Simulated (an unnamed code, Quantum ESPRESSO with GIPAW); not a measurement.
## BAsO4: relaxing the structure ahead of an NMR calculation

Aim: relax the atoms of BAsO4 and see how far that moves its NMR shieldings.

Method: DFT, PBEsol, plane-wave PAW (pslibrary 1.0.0 recipes), relaxation, in Quantum ESPRESSO with GIPAW 8.0dev (patched build).

The database entry behind the starting cell is an old determination (1934), so it need not match the best structure at ambient conditions.

### Step 1. The starting structure

It takes space group I-4 (No. 82, tetragonal). Conventional cell: a = 4.458 Å, b = 4.458 Å, c = 6.796 Å, α = 90.00°, β = 90.00°, γ = 90.00°. Nearest to As lie 4 O at 1.66 Å. Nearest to O lie 1 B at 1.49 Å and 1 As at 1.66 Å. Nearest to B lie 4 O at 1.49 Å. Farther neighbours and most contacts between anions are not listed.

### Step 2. A first single point

A self-consistent run at fixed geometry supplies the density and the potential.

Input file input.yaml:

```yaml
crystal:
  lattice:
    - [-2.229, 2.229, 3.398]
    - [2.229, -2.229, 3.398]
    - [2.229, 2.229, -3.398]
  atoms:
    - { symbol: As, position: [0.0, 0.0, 0.0] }
    - { symbol: O, position: [0.02, 0.6, 0.9] }
    - { symbol: O, position: [0.88, 0.98, 0.58] }
    - { symbol: O, position: [0.7, 0.12, 0.1] }
    - { symbol: O, position: [0.4, 0.3, 0.42] }
    - { symbol: B, position: [0.75, 0.25, 0.5] }
kpoints:
  mp_grid: { grid: [6, 6, 6] }
scf:
  occupations: { method: fermi_dirac, width: 0.02 }
hamiltonian:
  xc: pbesol
output:
  forces: true
  stress: true
  efg: { quadrupole_moments_barn: { As: 0.311, O: -0.02558, B: 0.04059 } }
```

Command:

```bash
dft run input.yaml --threads 4 --pin off --max-ram 8192MiB --backend cpu --events-out ev --progress --plain --runs-dir out
```

Numbers of over 12 decimals in the logs are rounded to 6 here.

Output:

```text
Engine: dft, x86_64-unknown-linux-gnu
Pseudopotentials: kind: paw
Pseudopotential: As, paw, valence charge 15, recommended cutoff 420 eV (normal), As.paw
Pseudopotential: O, paw, valence charge 6, recommended cutoff 420 eV (normal), O.paw
Pseudopotential: B, paw, valence charge 3, recommended cutoff 420 eV (normal), B.paw
Functional definition: PBEsol
  exchange = pbesol_x
  correlation = pbesol_c
Crystal: 6 atoms, lattice volume = 67.531 Å³
Basis set: ecut = 420 eV, 1323 PW (Γ), exchange–correlation on 64×64×64 points (8 copies of the dense FFT grid, shifted against one another)
Bands: 27, of which v1, the nominal top of the filled ones, is band 21 counted from 1 (20 counted from 0)
Symmetry: 4 space group operations
Space group: I-4 (ITA 82), of the structure as read, at distance tolerance 4.1e-5 Å
k-points: 36 of 216 (time reversal used)
Non-local potential: As, projectors of the file, l = 0: 2, l = 1: 2, l = 2: 3, l = 3: 1
Non-local potential: O, projectors of the file, l = 0: 2, l = 1: 2, l = 2: 1
Non-local potential: B, projectors of the file, l = 0: 2, l = 1: 2, l = 2: 1
PAW form: soft (Blöchl's): semilocal exchange-correlation on the pseudo side does not see the compensation charge
PAW frozen core: As, regenerated for the run's functional, and the local potential with it (the file was generated under x = pbe(κ = 0.804, μ = 0.219515), c = pbe(β = 0.066725))
PAW frozen core: O, regenerated for the run's functional, and the local potential with it (the file was generated under x = pbe(κ = 0.804, μ = 0.219515), c = pbe(β = 0.066725))
PAW frozen core: B, regenerated for the run's functional, and the local potential with it (the file was generated under x = pbe(κ = 0.804, μ = 0.219515), c = pbe(β = 0.066725))
PAW one-centre angular grid: As, 590 points (default); XC on 64 Gauss nodes
PAW one-centre angular grid: O, 110 points (default); XC on 64 Gauss nodes
PAW one-centre angular grid: B, 110 points (default); XC on 64 Gauss nodes
Initial density: superposition of atomic densities (neutral atoms: chi_scale 0, normalization atom), corrected by the library's trained network
Initial wavefunctions: pseudopotential atomic-orbital guess
Functional: x = pbesol(κ = 0.804, μ = 0.123457), c = pbesol(β = 0.046)
SCF iter   1: F=—  HF=-7209.132267 eV  |F-HF|=—  |Δ(HF+E_count)|=         —  Δρ=1.22e-2  dr2=7.48e-2  ethr=1.77e-3  ⟨swp⟩=6.1  Hψ=4604  notcnv=0  defer=1
preconditioner: auto → none  [insulator: Δε(μ)=5.053 eV  Ē_g=16.591 eV  σ=0.020 eV  W_gap=1.00  n_scr=14 (ndim 8)  ℏωp=25.6 eV  f_vac=0.160  D(μ)=0.00/eV (n_scr^D=0)  ε∞_Penn≈3.4]
SCF iter   2: F=—  HF=-7209.113998 eV  |F-HF|=—  |Δ(HF+E_count)|=   1.83e-2  Δρ=4.52e-3  dr2=9.32e-3  ethr=1.78e-4  ⟨swp⟩=2.4  Hψ=1944  notcnv=0  defer=59
SCF iter   3: F=—  HF=-7209.111068 eV  |F-HF|=—  |Δ(HF+E_count)|=   2.93e-3  Δρ=7.21e-4  dr2=1.46e-4  ethr=2.22e-5  ⟨swp⟩=2.0  Hψ=1560  notcnv=0  defer=23
automatic band count: iteration 3 solves 26 bands in place of 27: the levels show a gap, and the empty bands left out lie too high to hold charge; the band table lists the bands solved (type scf.n_extra_bands for more)
SCF iter   4: F=—  HF=-7209.111227 eV  |F-HF|=—  |Δ(HF+E_count)|=   1.59e-4  Δρ=2.45e-4  dr2=1.54e-5  ethr=3.48e-7  ⟨swp⟩=2.3  Hψ=1488  notcnv=0  defer=23
SCF iter   5: F=—  HF=-7209.111253 eV  |F-HF|=—  |Δ(HF+E_count)|=   2.65e-5  Δρ=5.05e-5  dr2=8.81e-7  ethr=3.66e-8  ⟨swp⟩=2.0  Hψ=1341  notcnv=0  defer=23
SCF iter   6: F=-7209.111254 eV  HF=-7209.111254 eV  |F-HF|=4.39e-8  |Δ(HF+E_count)|=   1.02e-6  Δρ=1.06e-5  dr2=2.23e-8  ethr=2.38e-10  ⟨swp⟩=5.0  Hψ=3566  notcnv=0
SCF 1 converged in 6 iterations: F = -7209.111254 eV  dr2 = 2.23e-8
[...]
SCF converged after 6 iterations
Free energy (F): -7209.111254 eV
Harris-Foulkes:  -7209.111254 eV  (|F-HF|=4.39e-8)
Internal energy: -7209.111254 eV  (E = F + TS)
E sigma→0 (E₀):  -7209.111254 eV
Fermi energy:    6.322285 eV
--- Per-component energies (eV) ---
  E_band       = -421.641152
  E_kinetic    = 856.333349
  E_local      = -4099.562811  (includes V_loc(G=0)·N_el)
  E_nonlocal   = -455.849947
  E_hartree    = 1847.179536
  E_xc         = -399.265798
  E_vxc        = -487.925829  (∫ρ·V_xc dr)
  E_paw        = -2487.568338  (= ΣΔE_a)
  E_vpaw       = 70.995085  (= ΣTr[D̂ρ^β])
  E_aug_tail   = 0.009996  (compensation charges beyond the density's cutoff)
  E_ewald      = -2471.509531
  E_core_change = 1.122291  (= ΣΔE_core)
  E_smearing   = -0.000000  (= −TS)
  E_closure    = 0.000000  (closes the sum)
  Σ components = -7209.111254   (vs F -7209.111254, Δ=0.00e0)
--- Forces (eV/Å), atoms counted from 1 ---
  atom   1  As     0.00000000    -0.00000000     0.00000000
  atom   2  O     -1.64260420     0.29105510    -0.48011630
  atom   3  O     -0.29105510    -1.64260420     0.48011630
  atom   4  O      1.64260420    -0.29105510    -0.48011630
  atom   5  O      0.29105510     1.64260420     0.48011630
  atom   6  B     -0.00000000     0.00000000     0.00000000
  max |Σ_I F_I| component: 2.98e-16 eV/Å
--- Stress (GPa, compression-positive) ---
        5.439907       0.000027       0.000000
       -0.000027       5.439907      -0.000000
        0.000000      -0.000000       6.525390
  P = ⅓ Tr σ = 5.8017 GPa (58.017 kbar)
--- PAW observables at the nuclei: V_zz in 10²¹ V/m², potentials from the cell's mean, atoms counted from 1 ---
  atom   1  As V_zz =    -2.493696   η = 0.0000   by run symmetry: allowed   C_q = -18.7525 MHz
            electrostatic potential = -4509.096896 V   contact ρ = none
  atom   2  O  V_zz =   +13.725816   η = 0.5343   by run symmetry: allowed   C_q = -8.4897 MHz
            electrostatic potential = -619.480695 V   contact ρ = none
  atom   3  O  V_zz =   +13.725816   η = 0.5343   by run symmetry: allowed   C_q = -8.4897 MHz
            electrostatic potential = -619.480695 V   contact ρ = none
  atom   4  O  V_zz =   +13.725816   η = 0.5343   by run symmetry: allowed   C_q = -8.4897 MHz
            electrostatic potential = -619.480695 V   contact ρ = none
  atom   5  O  V_zz =   +13.725816   η = 0.5343   by run symmetry: allowed   C_q = -8.4897 MHz
            electrostatic potential = -619.480695 V   contact ρ = none
  atom   6  B  V_zz =    +0.128142   η = 0.0000   by run symmetry: allowed   C_q = +0.1258 MHz
            electrostatic potential = -319.821267 V   contact ρ = none
```

It took 1.6 s on 4 threads of Intel Xeon Platinum 8488C (Sapphire Rapids), shared host; peak memory 0.53 GiB.

| Item | Value |
| --- | --- |
| free energy | -7209.1113 eV |
| Fermi energy | 6.322 eV |
| gap by band count | 5.142 eV |
| electrons | 42 |
| symmetry operations | 4 |
| pressure | 5.802 GPa |

The largest force, 1.74 eV/Å, shows that the atoms would still move at this level, mesh and basis. At 5.8 GPa the cell is away from the equilibrium volume of this level: left free, it would expand.

(Continued in part 2 of 2.)

[Banner, clock, file and message-heading lines were taken out of the pw.x and gipaw.x logs.]

[Logs are printed without paths, hosts, clocks, repeated set-up lines and the standing remarks that a program may print on its own settings, such as how far it seeks lower states.]

[Hosts, paths, dates, database ids (printed as entryN), source tags and the programs' standing remarks are cut or masked in the printed files.]
